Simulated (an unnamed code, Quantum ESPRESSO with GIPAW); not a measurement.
# From a field gradient to a quadrupolar line: 17O in SO2

A plane-wave PAW calculation (PBE, the unnamed code) gives this electric field gradient, in 10²¹ V/m² and Cartesian axes, at one O site of SO2 (atom 3; non-bridging on S; site symmetry 1):

```
      4.4886        1.7215        3.9759
      1.7215        4.3238       -4.2205
      3.9759       -4.2205       -8.8124
```

17O has spin 5/2, Q = -0.02558 barn and |γ|/2π = 5.7742 MHz/T. The cell is the Aea2 form of a database entry, atoms and cell relaxed, static and at 0 K. 

**Task.** Find C_Q, η_Q and ν_Q, and the shift and width of the central transition under fast MAS at 16.4 T and 20 T.

1. The tensor is symmetric and traceless. Its eigenvalues, ordered by size, are V_xx = 5.0992, V_yy = 6.1299 and V_zz = -11.2291.

2. η_Q = (V_xx − V_yy)/V_zz = 0.092.

3. C_Q = eQV_zz/h. One unit of 10²¹ V/m² with one barn gives 24.18 MHz, so C_Q = 24.18 × −0.02558 × −11.2291 = 6.945 MHz. A spectrum shows its size, not its sign.

4. ν_Q = 3C_Q/[2I(2I−1)] = 1.042 MHz in size, and P_Q = |C_Q|√(1 + η²/3) = 6.955 MHz.

5. The resonances lie at ν0 = 94.70 and 115.48 MHz, so ν_Q/ν0 is 0.011 at most and second order holds. The centre of gravity moves by δ_Q = −(3/40)(P_Q/ν0)² F × 10⁶ ppm, with F = [I(I+1) − 3/4]/[I²(2I−1)²] = 0.08: -32.4 ppm at 16.4 T and -21.8 ppm at 20 T.

6. Summing the second-order term over orientations gives a full width of 71.3 ppm (6.7 kHz) and 47.9 ppm (5.5 kHz). In ppm both fall as 1/B²: (16.4/20)² = 0.672. The spinning rate must pass the static width for this shape to show cleanly.

Measured cost: 2.4 s on 2 threads of Arm Neoverse V2, shared host (unnamed code, SCF and fields at the nuclei, PBE, SO2, 6 atoms, k-mesh 3×4×4, cutoff 420 eV).

[Banner, clock, file and message-heading lines were taken out of the pw.x and gipaw.x logs.]

[Logs are printed without paths, hosts, clocks, repeated set-up lines and the standing remarks that a program may print on its own settings, such as how far it seeks lower states.]

[Hosts, paths, dates, database ids (printed as entryN), source tags and the programs' standing remarks are cut or masked in the printed files.]

[This study's Quantum ESPRESSO runs used a patched development version (8.0dev).]
